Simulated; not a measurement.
# HfPbO3 (Pm-3m): following an unstable mode

Which phase does HfPbO3 (Pm-3m) fall into along its unstable mode, and how much energy does it gain?

Main program and level: unnamed code; DFT PBEsol, scalar-relativistic, plane waves, PAW; PAW set soft_1.

This is a report of a sequence of runs, with most program output left out.

## 1. Set-up

Symmetry: Pm-3m, No. 221, cubic system. The conventional cell has a = 4.119 Å, b = 4.119 Å, c = 4.119 Å, α = 90.00°, β = 90.00°, γ = 90.00°. Hf has 6 O at 2.06 Å nearest. Nearest to Pb lie 12 O at 2.91 Å. O has 2 Hf at 2.06 Å nearest. Farther neighbours and most contacts between anions are not listed.

## 2. Modes at Γ

The cell comes from relaxations at this level that are not shown. The zone centre is the only wavevector solved here; it holds the modes that light can see, as far as symmetry allows. The response to a homogeneous field gives the Born charges and the dielectric tensor, and its change with displacement the Raman tensors.

Input file input.yaml:

```yaml
crystal:
  lattice:
    - [4.1192472419, 0.0, 0.0]
    - [0.0, 4.1192472419, 0.0]
    - [0.0, 0.0, 4.1192472419]
  atoms:
    - { symbol: Hf, position: [0.5, 0.5, 0.5] }
    - { symbol: Pb, position: [0.0, 0.0, 0.0] }
    - { symbol: O, position: [0.0, 0.5, 0.5] }
    - { symbol: O, position: [0.5, 0.0, 0.5] }
    - { symbol: O, position: [0.5, 0.5, 0.0] }
kpoints:
  mp_grid: { grid: [12, 12, 12] }
hamiltonian:
  xc: pbesol
  pseudopotentials: { kind: paw, paw: { folder: soft_1 }, xc_functional: pbe }
scf:
  occupations: { method: fixed }
output:
  eigenvalues: true
phonons:
  method: dfpt
  dielectric: true
  rigid_motions: translations
  raman: true
```

Started as:

```sh
dft run input.yaml --threads 4 --pin off --max-ram 10240MiB --backend cpu --events-out ev --progress --plain --runs-dir out
```

Wall time 9.5 min (4 threads of Arm Neoverse V1, shared host); peak memory 4.8 GiB.

Numbers from this step:

- gap on the k-mesh: 2.380 eV
- volume per atom: 13.98 Å³
- sum-rule residual before enforcement: 7.00e-5 eV/Å²
- miss of the charge sum rule: 0.001015 e
- estimated error of the dielectric tensor: 0.01888
- estimated error of the Born charges: 0.02753 e
- point group: m-3m
- highest optical mode at the zone centre (no LO-TO term): 568.9 cm⁻¹
- lowest optical zone-centre mode: -119.1 cm⁻¹
- mean high-frequency dielectric constant: 6.763
- largest Born charge (third of the trace): 5.712 e
- top of the zone-centre spectrum with the field: 680.0 cm⁻¹

Without the LO-TO term. Patterns of degenerate modes are one choice out of their space. The modes at Γ (shares of kinetic energy by element, %) (negative means imaginary):

| mode | frequency (cm⁻¹) | symmetry | Hf % | Pb % | O % |
| --- | --- | --- | --- | --- | --- |
| 1 | -119.1 | T1u | 5 | 33 | 62 |
| 2 | -119.1 | T1u | 5 | 33 | 62 |
| 3 | -119.1 | T1u | 5 | 33 | 62 |
| 4 | 0.0 | acoustic | 41 | 48 | 11 |
| 5 | 0.0 | acoustic | 41 | 48 | 11 |
| 6 | 0.0 | acoustic | 41 | 48 | 11 |
| 7 | 108.7 | T2u | 0 | 0 | 100 |
| 8 | 108.7 | T2u | 0 | 0 | 100 |
| 9 | 108.7 | T2u | 0 | 0 | 100 |
| 10 | 140.8 | T1u | 51 | 19 | 30 |
| 11 | 140.8 | T1u | 51 | 19 | 29 |
| 12 | 140.8 | T1u | 51 | 19 | 29 |
| 13 | 568.9 | T1u | 2 | 0 | 98 |
| 14 | 568.9 | T1u | 2 | 0 | 98 |
| 15 | 568.9 | T1u | 2 | 0 | 98 |

Displacements in mode 3 (-119.1 cm⁻¹), the largest set to 1:
```
Hf1  0.02 -0.06 -0.13
Pb2 -0.05  0.13  0.30
O3   0.07 -0.44 -1.00
O4   0.15 -0.20 -1.00
O5   0.15 -0.44 -0.45
```

Displacements in mode 9 (108.7 cm⁻¹), the largest set to 1:
```
Hf1  0.00  0.00  0.00
Pb2  0.00  0.00  0.00
O3   0.00  0.09 -1.00
O4   0.09  0.00  1.00
O5  -0.09 -0.09  0.00
```

Before it was imposed, the acoustic sum rule was missed by 7.0e-5 eV/Å² and the charge sum rule by 0.0010 e. Small misses are needed for a sound result but don't prove that mesh and cutoff are converged. The lowest optical mode is imaginary, 119.1i cm⁻¹, so the energy falls along it.

## 3. The mode frozen in, largest atomic shift 0 Å

The mode followed lies at Γ with frequency 119.1i cm⁻¹ and is 3-fold degenerate, the softest among the wavevectors solved. At small amplitude the distorted cell has space group no. 160 by a symmetry search on the positions. The undistorted cell that holds it gives the zero of energy on the same k mesh.

Changes to input.yaml since step 2:

```diff
@@ -17,9 +17,6 @@
 scf:
-  occupations: { method: fixed }
+  occupations: { method: gaussian, width: 0.02 }
 output:
+  forces: true
+  stress: true
   eigenvalues: true
-phonons:
-  method: dfpt
-  dielectric: true
-  rigid_motions: translations
-  raman: true
```

Run time: 4.2 s. Hardware: 4 threads; peak memory 0.48 GiB; 16 s of CPU time.

Numbers from this step:

```
pressure                         : -0.002879 GPa
energy from the undistorted cell : 0 meV/atom
```

At this level the gap is 2.38 eV on the k-mesh of the self-consistent run, which can miss the band edges.

## 4. The mode frozen in, largest atomic shift 0.32 Å

The atoms are moved along the unstable eigenvector, the largest shift by 0.32 Å, with the cell fixed.

input.yaml, the sections that differ from step 3:

```yaml
crystal:
  lattice:
    - [4.1192472419, 0.0, 0.0]
    - [0.0, 4.1192472419, 0.0]
    - [0.0, 0.0, 4.1192472419]
  atoms:
    - { symbol: Hf, position: [0.4931818377, 0.5068181623, 0.5068181623] }
    - { symbol: Pb, position: [0.015774081, -0.015774081, -0.015774081] }
    - { symbol: O, position: [-0.0235157011, 0.5523537517, 0.5523537517] }
    - { symbol: O, position: [0.4476462483, 0.0235157011, 0.5523537517] }
    - { symbol: O, position: [0.4476462483, 0.5523537517, 0.0235157011] }
# kpoints, hamiltonian, scf, output: as in step 3
```

The job ended after 16 s (4 threads; peak memory 0.61 GiB).

This step gave:

* pressure: 0.4537 GPa
* gap on the k-mesh: 2.715 eV
* energy from the undistorted cell: -23.90 meV/atom

The energy, extrapolated to zero smearing, is -23.90 meV/atom against the undistorted cell.

The run ends at a pressure of 0.45 GPa, with forces up to 0.69 eV/Å.

## 5. Energy along the mode, all amplitudes (two of the runs are shown above)

An imaginary frequency means negative curvature, so the energy should fall and then rise again as anharmonic terms take over.

Numbers from this step:

- depth at the lowest point sampled: 23.90 meV/atom
- largest atomic shift at that point: 0.32 Å

Energy from the parent against largest atomic shift:

| largest atomic shift (Å) | energy from the parent (meV/atom) |
| --- | --- |
| 0.000 | 0 |
| 0.040 | -0.645 |
| 0.080 | -2.52 |
| 0.140 | -7.29 |
| 0.220 | -15.6 |
| 0.320 | -23.9 |
| 0.450 | -13.7 |
| 0.600 | 75.0 |

Displacement at unit largest shift by atom:

| atom | x (Å) | y (Å) | z (Å) | size |
| --- | --- | --- | --- | --- |
| Hf1 | -0.09 | 0.09 | 0.09 | 0.15 |
| Pb2 | 0.20 | -0.20 | -0.20 | 0.35 |
| O3 | -0.30 | 0.67 | 0.67 | 1.00 |
| O4 | -0.67 | 0.30 | 0.67 | 1.00 |
| O5 | -0.67 | 0.67 | 0.30 | 1.00 |

The lowest of the steps tried is at 0.32 Å, 23.9 meV/atom below the parent; the bottom of the well need not coincide with a step.

## 6. Relaxing from the distorted cell

Starting from the lowest point found, all atoms and the cell are let go, so that strain and other modes of the same symmetry can join in.

Changes to input.yaml since step 4:

```diff
@@ -17,3 +17,3 @@
 scf:
-  occupations: { method: gaussian, width: 0.02 }
+  occupations: { method: fixed }
 output:
@@ -22 +22,10 @@
   eigenvalues: true
+  write_density: true
+  write_potential: true
+  elf: true
+  volumetric_format: npy
+relax:
+  adjacent_minimum: "off"
+  f_tol: 0.002
+  max_steps: 120
+  cell: { stress_tol: 0.03 }
```

The job ended after 2.8 min (4 threads; peak memory 0.67 GiB; 11 min of CPU time).

Relaxation path:

| step | energy less that of the first step (eV) | largest force component (eV/Å) | pressure (GPa) | volume (Å³) |
| --- | --- | --- | --- | --- |
| 1 | 0.0000 | 0.4010 | 0.45 | 69.90 |
| 2 | -0.0214 | 0.3679 | 0.70 | 71.77 |
| 3 | -0.0628 | 0.0613 | -0.36 | 71.26 |
| 4 | -0.0642 | 0.0355 | -0.02 | 71.17 |
| 5 | -0.0643 | 0.0074 | -0.17 | 71.27 |
| 6 | -0.0646 | 0.0052 | 0.08 | 71.16 |
| 7 | -0.0645 | 0.0003 | 0.00 | 71.19 |
| 8* | -0.0680 | 0.0003 | 0.08 | 71.19 |
| 9 | -0.0679 | 0.0003 | 0.01 | 71.23 |
| 10* | -0.0680 | 0.0005 | 0.01 | 71.23 |

Relaxation steps marked * repeat the geometry before them on a plane-wave basis chosen anew for their cell, so energy and pressure can jump there.

The run keeps the 6 symmetry operations that it works with, so distortions that break them were not tested.

| conventional cell, symmetrised | before | after | change |
| --- | --- | --- | --- |
| a (Å) | 5.825 | 5.833 | +0.1 % |
| b (Å) | 5.825 | 5.833 | +0.1 % |
| c (Å) | 7.135 | 7.253 | +1.7 % |
| volume (Å³/atom) | 13.98 | 14.25 | +1.9 % |

The atoms that moved most (Å, as changes of fractional coordinates times the final cell):

| atom | dx | dy | dz | length |
| --- | --- | --- | --- | --- |
| Pb2 | 0.075 | -0.075 | -0.075 | 0.130 |
| Hf1 | -0.037 | 0.037 | 0.037 | 0.064 |
| O5 | -0.006 | 0.006 | 0.026 | 0.028 |
| O4 | -0.006 | 0.026 | 0.006 | 0.028 |
| O3 | -0.026 | 0.006 | 0.006 | 0.028 |

The relaxed structure:

```xyz
5
Lattice="4.1454 -0.0209 -0.0209 -0.0209 4.1454 0.0209 -0.0209 0.0209 4.1454" Properties=species:S:1:pos:R:3 pbc="T T T"
Hf    1.9863    2.1382    2.1382
Pb    0.1414   -0.1414   -0.1414
O    -0.1469    2.3079    2.3079
O     1.8376    0.1260    2.2869
O     1.8376    2.2869    0.1260
```

Numbers from this step:

| Property | Result |
| --- | --- |
| pressure | 0.009092 GPa |
| gap on the k-mesh | 2.975 eV |
| volume per atom | 14.25 Å³ |

Valence density in the ac plane at fractional y = 0.516, with atoms of Hf and O within 0.2 Å of it. It is the smooth field of the valence electrons, not physical close to the nuclei.

Ten steps, logarithmic in the rise over the least value, from '_' (0 e/Å³) to '@' (48 e/Å³), each cell a mean:
```
________::======::..________
________..::--::..__________
__________........__________
::..______..::::....__....::
==--....::--****==::....--==
++==::..--**%%%%**==..::==++
++==::..--##@@@@##==::::==++
==--....--**%%%%**--....--==
....____..--++++--::____....
________....::::....________
________....::::..__________
________..------::..________
______..--==++++--..________
______..--++++++--..________
```
Columns run along a (4.1 Å), rows up along c (4.1 Å). Atoms in or near the plane, at fractional coordinates: Hf at (0.48, 0.52), O at (0.97, 0.55), O at (0.45, 0.03).

Electrostatic potential energy in the ac plane at fractional y = 0.516, with atoms of Hf and O within 0.2 Å of it. With pseudopotentials it is smooth inside the atoms' cores, unlike the true potential.

Ten even steps from '_' (-26 eV) to '@' (16 eV), each cell a mean:
```
@@@@@@@@##::__..**@@@@@@@@@@
@@@@@@@@@@##++**%%@@@@@@@@@@
@@@@@@@@%%%%######%%@@@@@@@@
##@@@@%%##++====++##%%@@@@##
..==%%##==::......==##%%--..
__..####--..::--..::****..__
__::##**::..====....++**..__
::++%%##--..::::..::**%%==::
%%@@@@%%++::....::==##%%@@%%
@@@@@@%%##++====++##%%@@@@@@
@@@@@@@@%%##**##%%%%@@@@@@@@
@@@@@@@@%%==::--%%@@@@@@@@@@
@@@@@@@@++..____++@@@@@@@@@@
@@@@@@@@==______==@@@@@@@@@@
```
Columns run along a (4.1 Å; values clipped at the 3rd and 97th percentile), rows up along c (4.1 Å). Atoms in or near the plane, at fractional coordinates: Hf at (0.48, 0.52), O at (0.97, 0.55), O at (0.45, 0.03).

ELF in the ac plane at fractional y = 0.516, with atoms of Hf and O within 0.2 Å of it. It is the smooth field of the valence electrons, not physical close to the nuclei.

Ten even steps from '0' (0.02) to '9' (0.85), each cell a mean:
```
00159989972000
10027898741011
53102332100256
87310244211588
89613699742798
69725999962786
79626999972796
99516999962699
87302588631488
53101233210145
10024555420011
00158999862000
00269868983000
00269857983000
```
Columns run along a (4.1 Å), rows up along c (4.1 Å). Atoms in or near the plane, at fractional coordinates: Hf at (0.48, 0.52), O at (0.97, 0.55), O at (0.45, 0.03).

The distorted start has space group R3m; the relaxation ends in R3m.

## 7. The new phase in its own primitive cell

The relaxed structure is symmetrised, reduced to its primitive cell and relaxed tightly, as its phonons need.

Input file input.yaml:

```yaml
crystal:
  lattice:
    - [2.9164501722, 1.683813292, 2.4175331116]
    - [-2.9164501722, 1.683813292, 2.4175331116]
    - [0.0, -3.3676265839, 2.4175331116]
  atoms:
    - { symbol: Hf, position: [0.4843668218, 0.4843668218, 0.4843668218] }
    - { symbol: Pb, position: [0.0337639856, 0.0337639856, 0.0337639856] }
    - { symbol: O, position: [0.4462215095, 0.4462215095, 0.9701588877] }
    - { symbol: O, position: [0.9701588877, 0.4462215095, 0.4462215095] }
    - { symbol: O, position: [0.4462215095, 0.9701588877, 0.4462215095] }
kpoints:
  mp_grid: { grid: [6, 6, 6] }
hamiltonian:
  xc: pbesol
  pseudopotentials: { kind: paw, paw: { folder: soft_1 }, xc_functional: pbe }
scf:
  occupations: { method: fixed }
output:
  forces: true
  stress: true
  eigenvalues: true
relax:
  adjacent_minimum: "off"
  f_tol: 0.001
  max_steps: 60
  cell: { stress_tol: 0.01 }
```

Elapsed: 8.5 s, on 4 threads; peak memory 0.41 GiB; 32 s of CPU time.

Little changed from the start: no atom moved by 0.005 Å and no cell edge by 0.1 %.

Numbers from this step:

```yaml
pressure: -4.38e-4 GPa
gap_on_the_k_mesh: 2.976 eV
direct_gap_on_mesh: 2.976 eV
```

The largest force component left is 0.59 meV/Å and the pressure is 0.000 GPa, within the tolerances set. The cell now holds 14.25 Å³/atom.

## 8. Modes of the new phase, k-mesh 6×6×6

A relaxed structure may still be a saddle point, so its zone-centre modes are computed. The response to a homogeneous field gives the Born charges and the dielectric tensor, and its change with displacement the Raman tensors.

input.yaml, the sections that differ from step 7:

```yaml
crystal:
  lattice:
    - [2.9163613971, 1.6837620377, 2.4179400631]
    - [-2.9163613971, 1.6837620377, 2.4179400631]
    - [0.0, -3.3675240753, 2.4179400631]
  atoms:
    - { symbol: Hf, position: [0.4843397694, 0.4843397694, 0.4843397694] }
    - { symbol: Pb, position: [0.0338179414, 0.0338179414, 0.0338179414] }
    - { symbol: O, position: [0.4462182685, 0.4462182685, 0.9701384663] }
    - { symbol: O, position: [0.9701384663, 0.4462182685, 0.4462182685] }
    - { symbol: O, position: [0.4462182685, 0.9701384663, 0.4462182685] }
output:
  eigenvalues: true
phonons:
  method: dfpt
  dielectric: true
  rigid_motions: translations
  raman: true
# kpoints, hamiltonian, scf: as in step 7
# relax: removed
```

Run time: 11 min. Hardware: 4 threads; peak memory 2.5 GiB; 45 min of CPU time.

This step gave:

```yaml
sum_rule_residual_before_enforcement: 1.57e-4 eV/Å²
miss_of_the_charge_sum_rule: 0.001921 e
estimated_error_of_the_dielectric_tensor: 0.01642
estimated_error_of_the_born_charges: 0.02793 e
point_group: 3m
highest_optical_mode_at_the_zone_centre_no_lo_to_term: 570.4 cm⁻¹
lowest_optical_zone_centre_mode: 72 cm⁻¹
mean_high_frequency_dielectric_constant: 5.908
largest_born_charge_third_of_the_trace: 5.574 e
mean_static_dielectric_constant: 49.22
top_of_the_zone_centre_spectrum_with_the_field: 661.6 cm⁻¹
```

Without the LO-TO term. Patterns of degenerate modes are one choice out of their space. The modes at Γ (shares of kinetic energy by element, %):

| mode | frequency (cm⁻¹) | symmetry | Hf % | Pb % | O % |
| --- | --- | --- | --- | --- | --- |
| 1 | 0.0 | acoustic | 41 | 48 | 11 |
| 2 | 0.0 | acoustic | 41 | 48 | 11 |
| 3 | 0.0 | acoustic | 41 | 48 | 11 |
| 4 | 72.0 | E | 28 | 50 | 22 |
| 5 | 72.0 | E | 28 | 50 | 22 |
| 6 | 118.0 | A1 | 45 | 51 | 4 |
| 7 | 166.4 | A2 | 0 | 0 | 100 |
| 8 | 189.3 | E | 29 | 2 | 69 |
| 9 | 189.3 | E | 29 | 2 | 69 |
| 10 | 244.4 | A1 | 12 | 1 | 87 |
| 11 | 267.5 | E | 0 | 0 | 100 |
| 12 | 267.5 | E | 0 | 0 | 100 |
| 13 | 528.2 | E | 2 | 0 | 98 |
| 14 | 528.2 | E | 2 | 0 | 98 |
| 15 | 570.4 | A1 | 2 | 0 | 98 |

Displacements in mode 4 (72.0 cm⁻¹), the largest set to 1:
```
Hf1 -0.43 -0.44  0.00
Pb2  0.54  0.55  0.00
O3  -0.92 -0.55  0.04
O4  -0.47 -0.68 -0.06
O5  -0.80 -1.00  0.01
```

Displacements in mode 15 (570.4 cm⁻¹), the largest set to 1:
```
Hf1  0.00  0.00  0.07
Pb2  0.00  0.00  0.00
O3   0.00  1.00 -0.27
O4  -0.87 -0.50 -0.27
O5   0.87 -0.50 -0.27
```

Optical modes at the zone centre, without and with the macroscopic field of the longitudinal modes; each column is sorted by frequency, so a row need not hold one and the same mode. Modes with and without the field, by row:

| rank among optical modes | no field (cm⁻¹) | q along (1, 0, 0) (cm⁻¹) | q along (0, 0, 1) (cm⁻¹) |
| --- | --- | --- | --- |
| 1 | 72 | 72 | 72 |
| 2 | 72 | 99.5 | 72 |
| 3 | 118 | 118 | 120.6 |
| 4 | 166.4 | 166.4 | 166.4 |
| 5 | 189.3 | 189.3 | 189.3 |
| 6 | 189.3 | 244.4 | 189.3 |
| 7 | 244.4 | 260.4 | 267.5 |
| 8 | 267.5 | 267.5 | 267.5 |
| 9 | 267.5 | 361.5 | 420.8 |
| 10 | 528.2 | 528.2 | 528.2 |
| 11 | 528.2 | 570.4 | 528.2 |
| 12 | 570.4 | 660.9 | 661.6 |

Born charge (rows field, columns displacement) (e), principal values of the symmetric part by kind of site:

| atom | atoms with these values | low | middle | high | mean |
| --- | --- | --- | --- | --- | --- |
| Hf1 | 1 | 5.33 | 5.69 | 5.69 | 5.57 |
| Pb2 | 1 | 3.36 | 3.40 | 3.40 | 3.38 |
| O3 | 3 | -4.44 | -2.46 | -2.06 | -2.99 |

In full for Pb2:

```
3.40 0.00 0.00
0.00 3.40 0.00
0.00 0.00 3.36
```

High-frequency dielectric tensor:

```
5.98 0.00 0.00
0.00 5.98 0.00
0.00 0.00 5.76
```

Static dielectric tensor (ions relaxed, fixed cell):

```
61.81  0.00  0.00
 0.00 61.81  0.00
 0.00  0.00 24.03
```

Transverse modes. Infrared lines, with heights relative to the strongest:

| position (cm⁻¹) | label | relative intensity |
| --- | --- | --- |
| 72 | E | 24 |
| 118 | A1 | 1.2 |
| 166 | A2 | 0.0 |
| 189 | E | 100 |
| 244 | A1 | 67 |
| 268 | E | 8.6 |
| 528 | E | 81 |
| 570 | A1 | 25 |

Activity x (w_L - w)^4 (n + 1)/w, 532 nm, 300 K; modes without the macroscopic field alone. Lines of the Raman spectrum (strongest = 100):

| position (cm⁻¹) | label | relative intensity |
| --- | --- | --- |
| 72 | E | 70 |
| 118 | A1 | 100 |
| 166 | A2 | 0.0 |
| 189 | E | 10 |
| 244 | A1 | 89 |
| 268 | E | 16 |
| 528 | E | 11 |
| 570 | A1 | 16 |

Before it was imposed, the acoustic sum rule was missed by 1.6e-4 eV/Å² and the charge sum rule by 0.0019 e. Small misses are needed for a sound result but don't prove that mesh and cutoff are converged. The lowest optical mode is real, 72.0 cm⁻¹.

The log warns of the k mesh: “the force constants stand on the 6×6×6 k-mesh, whose period is 12.93 times the interband length at k = (0.0000, 0.0000, -0.5000), direct gap 2.976 eV, under 14: take them and everything formed from them as unconverged”.

## 9. What came out

```
unstable mode of the parent                                                      : q = (0, 0, 0), 119i cm⁻¹
depth at the lowest point sampled                                                : 23.9 meV/atom
largest atomic shift at that point                                               : 0.32 Å
space group reached (within 0.01 Å)                                              : R3m
energy gained over the parent (first relaxation, on the mesh of the frozen mode) : 37.5 meV/atom
volume per atom, phase reached                                                   : 14.2 Å³
gap on the k-mesh, phase reached                                                 : 2.98 eV
lowest optical zone-centre mode, phase reached                                   : 72.0 cm⁻¹
highest optical mode at the zone centre (no LO-TO term), phase reached           : 570 cm⁻¹
```

In words: Along this mode the structure falls into R3m, 37.5 meV/atom below the parent. At the parent's cell the well is 23.90 meV/atom deep on the steps tried, with its lowest point at a shift of 0.32 Å. Relaxing atoms and cell changes the gain by +13.60 meV/atom against the lowest step (energies at zero smearing). The new phase has no imaginary mode at the zone centre of its cell; other wavevectors were not checked. Of the 3 patterns followed to their end from this parent, this one reaches the lowest energy. Each path keeps the symmetry of its pattern, so a lower phase may lie along a pattern not tried. With the field response the log warns that the k mesh is coarse for the force constants too, so the frequencies may not be converged. Spin-orbit coupling is left out, which can matter for the heavy elements here. The PAW files were made for PBE and serve the other functionals too.

[Logs are printed without paths, hosts, clocks, repeated set-up lines and the standing remarks that a program may print on its own settings, such as how far it seeks lower states.]

[Hosts, paths, dates, database ids (printed as entryN), source tags and the programs' standing remarks are cut or masked in the printed files.]
